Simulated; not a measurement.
# TaSe2 (R-3m): Migdal–Eliashberg transition temperature

What Tc do the phonons of TaSe2 (R-3m) give, and how does it depend on μ*? The cell shown first is a relaxed one, from steps not shown here.

Program: an electronic-structure code. Level of theory: DFT PBEsol, scalar-relativistic, plane waves, PAW; PAW set soft_1. Results are calculated unless marked as measured.

In doubt: the program doubts the meshes or the phonons of the coupling sums, which bears on λ, Tc and transport values.

**1. The cell after earlier relaxation steps**

It takes space group R-3m (No. 166, trigonal). The conventional cell has a = 3.414 Å, b = 3.414 Å, c = 19.433 Å, α = 90.00°, β = 90.00°, γ = 120.00°. Nearest to Ta lie 6 Se at 2.58 Å. Nearest to Se lie 3 Ta at 2.58 Å. Farther neighbours and most contacts between anions are not listed.

**2. Coupling and resistivity: Fermi–Dirac smearing of 0.25 eV**

The run that gives the couplings also evaluates McMillan's and Allen and Dynes's formulas and, where asked, the Eliashberg equations, over a range of μ*.

Contents of input.yaml:

```yaml
crystal:
  lattice:
    - [1.706781704, 0.9854108762, 6.4776572593]
    - [-1.706781704, 0.9854108762, 6.4776572593]
    - [0.0, -1.9708217525, 6.4776572593]
  atoms:
    - { symbol: Ta, position: [0.0, 0.0, 0.0] }
    - { symbol: Se, position: [0.2473242252, 0.2473242252, 0.2473242252] }
    - { symbol: Se, position: [0.7526757748, 0.7526757748, 0.7526757748] }
kpoints:
  mp_grid: { grid: [9, 9, 9] }
hamiltonian:
  xc: pbesol
  pseudopotentials: { kind: paw, paw: { folder: soft_1 }, xc_functional: pbe }
scf:
  occupations: { method: fermi_dirac, width: 0.25 }
output:
  eigenvalues: true
phonons:
  method: dfpt
  qmesh: [3, 3, 3]
  temperatures: { t_max: 1000, t_step: 50 }
  qpath:
    path:
      - [[0.0, 0.0, 0.0], [0.5, 0.5, 0.5], [0.81790541, 0.18209459, 0.5]]
      - [[0.5, -0.18209459, 0.18209459], [0.5, 0.0, 0.0], [0.0, 0.0, 0.0], [0.3410473, -0.3410473, 0.0]]
      - [[0.6589527, 0.0, 0.3410473], [0.5, 0.0, 0.5], [0.0, 0.0, 0.0]]
    npoints: 10
  electrical_resistivity:
    mesh: [12, 12, 12]
    temperatures: [20.0, 50.0, 77.0, 100.0, 150.0, 200.0, 300.0, 400.0, 600.0, 800.0]
  superconductivity: { mesh: [12, 12, 12] }
```

The run is started by

```
dft run input.yaml --threads 4 --pin off --max-ram 12288MiB --backend cpu --events-out ev --progress --plain --runs-dir out
```

Numbers of over 12 decimals in the logs are rounded to 6 here.

The program printed:

```text
band count auto-derived: 29 (N_el = 45.0; filled up to band 23; 27 by the electrons, moments and atoms)
Engine: dft, aarch64-unknown-linux-gnu
Pseudopotentials: kind: paw
Pseudopotential: Ta, paw, valence charge 13, recommended cutoff 420 eV (normal), soft_1/Ta.paw
Pseudopotential: Se, paw, valence charge 16, recommended cutoff 420 eV (normal), soft_1/Se.paw
Functional definition: PBEsol
  exchange = pbesol_x
  correlation = pbesol_c
Crystal: 3 atoms, lattice volume = 65.368 Å³
Basis set: ecut = 420 eV, 1287 PW (Γ), exchange–correlation on 96×96×96 points (8 copies of the dense FFT grid, shifted against one another)
Bands: 29, of which v1, the nominal top of the filled ones, is band 23 counted from 1 (22 counted from 0)
Symmetry: 12 space group operations
k-points: 85 of 729
Non-local potential: Ta, projectors of the file, l = 0: 3, l = 1: 2, l = 2: 2, l = 3: 1
Non-local potential: Se, projectors of the file, l = 0: 2, l = 1: 2, l = 2: 3, l = 3: 1
PAW form: soft (Blöchl's): semilocal exchange-correlation on the pseudo side does not see the compensation charge
PAW frozen core: Ta, regenerated for the run's functional, and the local potential with it (the file was generated under x = pbe(κ = 0.804, μ = 0.219515), c = pbe(β = 0.066725))
PAW frozen core: Se, regenerated for the run's functional, and the local potential with it (the file was generated under x = pbe(κ = 0.804, μ = 0.219515), c = pbe(β = 0.066725))
PAW one-centre angular grid: Ta, 590 points (default); XC on 64 Gauss nodes
PAW one-centre angular grid: Se, 590 points (default); XC on 64 Gauss nodes
Initial density: superposition of atomic densities (chi_scale 0.1, normalization cell, long waves kept (reshape's long-wave potential 0.14 eV rms))
Initial wavefunctions: pseudopotential atomic-orbital guess
Functional: x = pbesol(κ = 0.804, μ = 0.123457), c = pbesol(β = 0.046)
SCF iter   1: F=—  HF=-20662.844721 eV  |F-HF|=—  |Δ(HF+E_count)|=         —  Δρ=1.02e-1  dr2=3.18e1  ethr=3.10e-3  ⟨swp⟩=5.1  Hψ=9919  notcnv=0
preconditioner: auto → LDOS  [metal: Δε(μ)=0.022 eV  Ē_g=9.127 eV  σ=0.250 eV  W_gap=0.02  n_scr=22 (ndim 8)  ℏωp=18.9 eV  f_vac=0.022  D(μ)=1.73/eV (n_scr^D=10)  β→1.0]
SCF iter   2: F=—  HF=-20659.549180 eV  |F-HF|=—  |Δ(HF+E_count)|=    3.30e0  Δρ=5.46e-2  dr2=6.82e0  ethr=3.10e-3  ⟨swp⟩=4.0  Hψ=6330  notcnv=0
SCF iter   3: F=—  HF=-20658.448631 eV  |F-HF|=—  |Δ(HF+E_count)|=    1.10e0  Δρ=1.00e-2  dr2=8.67e-2  ethr=3.10e-3  ⟨swp⟩=3.8  Hψ=5447  notcnv=0
SCF iter   4: F=—  HF=-20658.417816 eV  |F-HF|=—  |Δ(HF+E_count)|=   3.08e-2  Δρ=2.59e-3  dr2=3.54e-3  ethr=1.93e-4  ⟨swp⟩=2.2  Hψ=3855  notcnv=0
SCF iter   5: F=—  HF=-20658.418020 eV  |F-HF|=—  |Δ(HF+E_count)|=   2.04e-4  Δρ=3.97e-4  dr2=1.46e-4  ethr=7.86e-6  ⟨swp⟩=2.9  Hψ=4310  notcnv=0
SCF iter   6: F=—  HF=-20658.418015 eV  |F-HF|=—  |Δ(HF+E_count)|=   5.60e-6  Δρ=1.33e-4  dr2=1.63e-5  ethr=3.25e-7  ⟨swp⟩=2.0  Hψ=4310  notcnv=0
SCF iter   7: F=—  HF=-20658.418008 eV  |F-HF|=—  |Δ(HF+E_count)|=   6.34e-6  Δρ=4.16e-5  dr2=5.99e-7  ethr=3.61e-8  ⟨swp⟩=2.0  Hψ=4314  notcnv=0
SCF iter   8: F=—  HF=-20658.417971 eV  |F-HF|=—  |Δ(HF+E_count)|=   3.69e-5  Δρ=4.63e-6  dr2=1.15e-8  ethr=1.33e-9  ⟨swp⟩=2.0  Hψ=4343  notcnv=0
SCF iter   9: F=—  HF=-20658.417971 eV  |F-HF|=—  |Δ(HF+E_count)|=   1.04e-8  Δρ=5.71e-7  dr2=1.44e-10  ethr=2.56e-11  ⟨swp⟩=2.0  Hψ=3283  notcnv=0
SCF iter  10: F=-20658.417971 eV  HF=-20658.417971 eV  |F-HF|=3.64e-12  |Δ(HF+E_count)|=  1.64e-10  Δρ=7.71e-8  dr2=3.05e-12  ethr=1.00e-12  ⟨swp⟩=6.3  Hψ=12477  notcnv=0
SCF 1 converged in 10 iterations: F = -20658.417971 eV  dr2 = 3.05e-12
  greatest PAW one-centre occupation: 1.000 electrons in one spin orbital (limit 2), on the Se atom at site 2 (counted from 0), in its partial waves of l = 2
phonons: the bands overlap, so this run is a metal and interpolates without the dipole-dipole term. If the crystal is really an insulator or semiconductor, its LO-TO splitting is missing
NSCF: frozen V_eff on 85 k-points
NSCF: frozen V_eff on 205 k-points
DFPT response loops at q = (0, 0, 0) (fractional): preconditioner auto → Kerker (q_TF=auto, 2.564 Å⁻¹) (partly filled bands, converged f_vac=0.044); β = 1.00, the filter's whole step (`scf.mixing.beta` (0.50) is not read by the response loops under this deck's `scf.mixing.preconditioner`; to damp them name `kerker` or `kerker_dos`, under which they read `scf.mixing.beta`, and type it under 1.00, their step now; both keys bind the ground state too); Broyden in place of MSR1
NSCF: frozen V_eff on 810 k-points
DFPT response loops at q = (0, 0, 0.333333) (fractional): mixed as the last ones told, above
NSCF: frozen V_eff on 1458 k-points
DFPT response loops at q = (0, 0.333333, 0.333333) (fractional): mixed as the last ones told, above
NSCF: frozen V_eff on 1458 k-points
DFPT response loops at q = (0, 0.333333, -0.333333) (fractional): mixed as the last ones told, above
NSCF: frozen V_eff on 810 k-points
DFPT response loops at q = (0.333333, 0.333333, 0.333333) (fractional): mixed as the last ones told, above
NSCF: frozen V_eff on 810 k-points
DFPT response loops at q = (0.333333, 0.333333, -0.333333) (fractional): mixed as the last ones told, above
SCF iter   1: F=—  HF=-20662.844721 eV  |F-HF|=—  |Δ(HF+E_count)|=         —  Δρ=1.02e-1  dr2=3.18e1  ethr=3.10e-3  ⟨swp⟩=5.1  Hψ=9919  notcnv=0
SCF iter   2: F=—  HF=-20659.549180 eV  |F-HF|=—  |Δ(HF+E_count)|=    3.30e0  Δρ=5.46e-2  dr2=6.82e0  ethr=3.10e-3  ⟨swp⟩=4.0  Hψ=6330  notcnv=0
SCF iter   3: F=—  HF=-20658.448631 eV  |F-HF|=—  |Δ(HF+E_count)|=    1.10e0  Δρ=1.00e-2  dr2=8.67e-2  ethr=3.10e-3  ⟨swp⟩=3.8  Hψ=5447  notcnv=0
SCF iter   4: F=—  HF=-20658.417816 eV  |F-HF|=—  |Δ(HF+E_count)|=   3.08e-2  Δρ=2.59e-3  dr2=3.54e-3  ethr=1.93e-4  ⟨swp⟩=2.2  Hψ=3855  notcnv=0
SCF iter   5: F=—  HF=-20658.418020 eV  |F-HF|=—  |Δ(HF+E_count)|=   2.04e-4  Δρ=3.97e-4  dr2=1.46e-4  ethr=7.86e-6  ⟨swp⟩=2.9  Hψ=4310  notcnv=0
SCF iter   6: F=—  HF=-20658.418015 eV  |F-HF|=—  |Δ(HF+E_count)|=   5.60e-6  Δρ=1.33e-4  dr2=1.63e-5  ethr=3.25e-7  ⟨swp⟩=2.0  Hψ=4310  notcnv=0
SCF iter   7: F=—  HF=-20658.418008 eV  |F-HF|=—  |Δ(HF+E_count)|=   6.34e-6  Δρ=4.16e-5  dr2=5.99e-7  ethr=3.61e-8  ⟨swp⟩=2.0  Hψ=4314  notcnv=0
SCF iter   8: F=—  HF=-20658.417971 eV  |F-HF|=—  |Δ(HF+E_count)|=   3.69e-5  Δρ=4.63e-6  dr2=1.15e-8  ethr=1.33e-9  ⟨swp⟩=2.0  Hψ=4343  notcnv=0
SCF iter   9: F=—  HF=-20658.417971 eV  |F-HF|=—  |Δ(HF+E_count)|=   1.04e-8  Δρ=5.71e-7  dr2=1.44e-10  ethr=2.56e-11  ⟨swp⟩=2.0  Hψ=3283  notcnv=0
[...]
150.00      9.7716e1              no      6.3611e1      6.3611e1      1.6593e2        1.1893e2          8.5559e1
    200.00      1.3299e2              no      8.6047e1      8.6047e1      2.2687e2        1.6103e2          1.1650e2
    300.00      2.0287e2              no      1.2997e2      1.2997e2      3.4868e2        2.4499e2          1.7795e2
    400.00      2.7276e2              no      1.7290e2      1.7290e2      4.7247e2        3.2948e2          2.3964e2
    600.00      4.1466e2              no      2.5574e2      2.5574e2      7.3251e2        5.0266e2          3.6574e2
    800.00      5.6076e2              no      3.3392e2      3.3392e2      1.0144e3        6.8355e2          4.9681e2
  mean free path at 20 K (of a tensor a third of its trace): 69.0 nm by what each carries, 40.6 by the Fermi surface alone
  Hall coefficient in a weak field at 20 K (a third of the trace): 1.398e-9 m³/C (how far it moves between the two finest meshes is not known); by each state's relaxation time: 1.151e-9 m³/C; by a constant relaxation time: 1.486e-10 m³/C
  mean free path at 50 K (of a tensor a third of its trace): 10.0 nm by what each carries, 7.39 by the Fermi surface alone
  Hall coefficient in a weak field at 50 K (a third of the trace): 8.912e-10 m³/C (how far it moves between the two finest meshes is not known); by each state's relaxation time: 6.638e-10 m³/C; by a constant relaxation time: 1.474e-10 m³/C
  mean free path at 77 K (of a tensor a third of its trace): 5.35 nm by what each carries, 4.20 by the Fermi surface alone
  Hall coefficient in a weak field at 77 K (a third of the trace): 6.904e-10 m³/C (how far it moves between the two finest meshes is not known); by each state's relaxation time: 5.087e-10 m³/C; by a constant relaxation time: 1.461e-10 m³/C
  mean free path at 100 K (of a tensor a third of its trace): 3.82 nm by what each carries, 3.08 by the Fermi surface alone
  Hall coefficient in a weak field at 100 K (a third of the trace): 6.123e-10 m³/C (how far it moves between the two finest meshes is not known); by each state's relaxation time: 4.497e-10 m³/C; by a constant relaxation time: 1.450e-10 m³/C
  mean free path at 150 K (of a tensor a third of its trace): 2.39 nm by what each carries, 1.96 by the Fermi surface alone
  Hall coefficient in a weak field at 150 K (a third of the trace): 5.445e-10 m³/C (how far it moves between the two finest meshes is not known); by each state's relaxation time: 3.989e-10 m³/C; by a constant relaxation time: 1.431e-10 m³/C
  mean free path at 200 K (of a tensor a third of its trace): 1.75 nm by what each carries, 1.44 by the Fermi surface alone
  Hall coefficient in a weak field at 200 K (a third of the trace): 5.196e-10 m³/C (how far it moves between the two finest meshes is not known); by each state's relaxation time: 3.801e-10 m³/C; by a constant relaxation time: 1.418e-10 m³/C
  mean free path at 300 K (of a tensor a third of its trace): 1.15 nm by what each carries, 0.946 by the Fermi surface alone
  Hall coefficient in a weak field at 300 K (a third of the trace): 4.997e-10 m³/C (how far it moves between the two finest meshes is not known); by each state's relaxation time: 3.650e-10 m³/C; by a constant relaxation time: 1.399e-10 m³/C
  mean free path at 400 K (of a tensor a third of its trace): 0.868 nm by what each carries, 0.706 by the Fermi surface alone
  Hall coefficient in a weak field at 400 K (a third of the trace): 4.904e-10 m³/C (how far it moves between the two finest meshes is not known); by each state's relaxation time: 3.578e-10 m³/C; by a constant relaxation time: 1.385e-10 m³/C
  mean free path at 600 K (of a tensor a third of its trace): 0.592 nm by what each carries, 0.469 by the Fermi surface alone
  Hall coefficient in a weak field at 600 K (a third of the trace): 4.792e-10 m³/C (how far it moves between the two finest meshes is not known); by each state's relaxation time: 3.481e-10 m³/C; by a constant relaxation time: 1.363e-10 m³/C
  mean free path at 800 K (of a tensor a third of its trace): 0.461 nm by what each carries, 0.351 by the Fermi surface alone
  Hall coefficient in a weak field at 800 K (a third of the trace): 4.699e-10 m³/C (how far it moves between the two finest meshes is not known); by each state's relaxation time: 3.387e-10 m³/C; by a constant relaxation time: 1.346e-10 m³/C
  the resistivity times a path that all electrons share, by the Fermi surface of the deck's mesh alone (a third of the trace): 2.055e-15 Ω·m²
  not converged in the mesh (λ; λ_tr; the resistivity at 20 K by 20.13 %; the resistivity at 50 K by 37.90 %; the resistivity at 77 K by 41.83 %; the resistivity at 100 K by 43.35 %; the resistivity at 150 K by 44.85 %; the resistivity at 200 K by 45.60 %; the resistivity at 300 K by 46.14 %; the resistivity at 400 K by 45.79 %; the resistivity at 600 K by 43.46 %; the resistivity at 800 K by 39.98 %): between neighb [...]
  vibrations of 27 cells: unjudged by the run; compare a larger repeat
  the changes of the potential over all sites missed a rigid shift's by 0.00 % (the site terms' by 0.03 %)
  at the force constants' own smearing the fine mesh and the k-points of their solves give squared frequencies that differ by 14.0 % of the larger at the most, at (0, 0, 0.3333)
--- Superconductivity: potentials and phonons of a 3×3×3 supercell ---
           mesh         λ    ħω_log (meV)  μ* declared at (meV)
       12×12×12    2.0701           5.567                8.871
          6×6×6    2.1025           5.992                9.346
          3×3×3    0.8118           6.758               12.097
  λ by the species' shares of the modes' patterns: Ta 1.4899, Se 0.5802
  with the Fermi level up to 32.7 meV (the hardest mode) off, states and modes as they are: density of states 0.7837 to 0.8069 /eV of one spin and cell, λ 1.9620 to 2.1386
  transition temperature on the deck's mesh (K), isotropic and anisotropic, restricted to the Fermi surface (FSR) and over the full bandwidth (FBW), and the last with the density of states resolved in a narrower window:
        μ*   McMillan   Allen–Dynes      iso. FSR      iso. FBW    aniso. FSR    aniso. FBW  narrow window
      0.08      9.916        12.642        11.976        11.948        12.273        12.227         12.230
      0.10      9.509        11.861        11.183        11.158        11.504        11.460         11.464
      0.12      9.099        11.138        10.430        10.407        10.776        10.734         10.739
      0.13      8.893        10.794        10.068        10.046        10.428        10.387         10.391
      0.14      8.687        10.461         9.716         9.695        10.089        10.049         10.054
      0.16      8.272         9.820         9.038         9.019         9.442         9.403          9.408
      0.20      7.440         8.624         7.792         7.776         8.259         8.224          8.229
  isotope coefficients −∂ln Tc/∂ln M under μ* = 0.13, the force constants as they are, of the isotropic transitions restricted to the Fermi surface and over the full bandwidth: Ta 0.380 and 0.380, Se 0.090 and 0.090
  gaps at the Fermi level over the full bandwidth under μ* = 0.1, 2.865 K: 1.451 to 2.679 meV
  gaps at the Fermi level over the full bandwidth under μ* = 0.13, 2.597 K: 1.224 to 2.416 meV
  gaps at the Fermi level over the full bandwidth under μ* = 0.16, 2.351 K: 1.009 to 2.172 meV
  not converged in the mesh (the transition temperature): between neighbouring meshes, the two finest first, λ moves by 1.57 % and 61.39 % and the anisotropic transition temperature over the full bandwidth at μ* = 0.13 by 10.85 % and 74.59 %; converged means that the two finest part by at most 2.00 % and 5.00 %
  vibrations of 27 cells: unjudged by the run; compare a larger repeat
  the changes of the potential over all sites missed a rigid shift's by 0.00 % (the site terms' by 0.03 %)
  at the force constants' own smearing the fine mesh and the k-points of their solves give squared frequencies that differ by 14.0 % of the larger at the most, at (0, 0, 0.3333)
[key lines of the parts left out:]
SCF converged after 10 iterations
Free energy (F): -20658.417971 eV
Fermi energy:    11.361520 eV
```

The job ended after 33 min (4 threads of Arm Neoverse V1, shared host; peak memory 5.3 GiB; 2.2 h of CPU time).

Numbers from this step:

```yaml
volume_per_atom: 21.79 Å³/atom
metallic_on_mesh: yes
gap_on_the_k_mesh: 0 eV
zero_point_energy: 0.08161 eV/cell
share_of_imaginary_modes_in_the_plain_interpolation_between_solved_wavevectors: 0.0061
highest_frequency_solved_or_plainly_interpolated: 263.4 cm⁻¹
resistivity_at_300_k: 202.9 μΩ cm, mean of the axes
coupling_constant_lambda: 2.07
density_of_states_at_the_fermi_level: 0.7999 states/eV a spin and cell
log_mean_phonon_energy_omega_log: 5.567 meV
transport_coupling_constant_lambda_tr: 3.626, 3.626, 1.758 (xx, yy, zz)
drude_plasma_energy: 5.139, 5.139, 2.278 eV (xx, yy, zz)
resistivity_times_mean_free_path: 11.09, 11.09, 39.48 × 10⁻¹⁶ Ω m² (xx, yy, zz)
second_moment_phonon_energy_omega: 8.871 meV
```

Transition temperatures:

```
  μ*  McMillan Tc (K)  Allen–Dynes Tc (K)  isotropic Fermi-surface Tc (K)  isotropic full bandwidth Tc (K)  anisotropic Fermi-surface Tc (K)  anisotropic full bandwidth Tc (K)  anisotropic narrow window Tc (K)
0.08             9.92                12.6                              12                             11.9                              12.3                               12.2                              12.2
 0.1             9.51                11.9                            11.2                             11.2                              11.5                               11.5                              11.5
0.12              9.1                11.1                            10.4                             10.4                              10.8                               10.7                              10.7
0.13             8.89                10.8                            10.1                               10                              10.4                               10.4                              10.4
0.14             8.69                10.5                            9.72                             9.69                              10.1                                 10                              10.1
0.16             8.27                9.82                            9.04                             9.02                              9.44                                9.4                              9.41
 0.2             7.44                8.62                            7.79                             7.78                              8.26                               8.22                              8.23
```

The Eliashberg function α²F has structure finer than the step of the table below, so its rows give means over 1 meV, whole bins alone (the curve runs from 0.128 to 32.5 meV). Peaks (meV: height): α²F 3.7: 1.32, 6.0: 0.974, 8.8: 0.656, 18.5: 0.623, 25.9: 0.255, 27.2: 0.323; α²F tr 3.7: 2.13, 6.0: 1.36, 18.5: 0.554, 26.9: 0.397.

Table of Eliashberg function α²F by phonon energy; means over each step:

```
phonon energy (meV)      α²F   α²F tr
                  1   5.2e-4   8.5e-5
                  2  0.00304  0.00128
                  3    0.311    0.529
                  4     1.10     1.78
                  5     1.06     1.65
                  6    0.781     1.10
                  7    0.622    0.786
                  8    0.556    0.691
                  9    0.355    0.421
                 10    0.104    0.110
                 11   0.0153   0.0154
                 12        0        0
                 13        0        0
                 14        0        0
                 15        0        0
                 16        0        0
                 17        0        0
                 18    0.184    0.154
                 19    0.409    0.404
                 20    0.304    0.350
                 21    0.232    0.276
                 22    0.155    0.183
                 23    0.110    0.125
                 24    0.128    0.145
                 25    0.151    0.139
                 26    0.146    0.153
                 27    0.244    0.287
                 28    0.197    0.194
                 29   0.0733   0.0755
                 30   0.0289   0.0368
                 31   0.0210   0.0328
                 32   0.0157   0.0253
```

[end of part 1 of 2]

[Logs are printed without paths, hosts, clocks, repeated set-up lines and the standing remarks that a program may print on its own settings, such as how far it seeks lower states.]

[Hosts, paths, dates, database ids (printed as entryN), source tags and the programs' standing remarks are cut or masked in the printed files.]
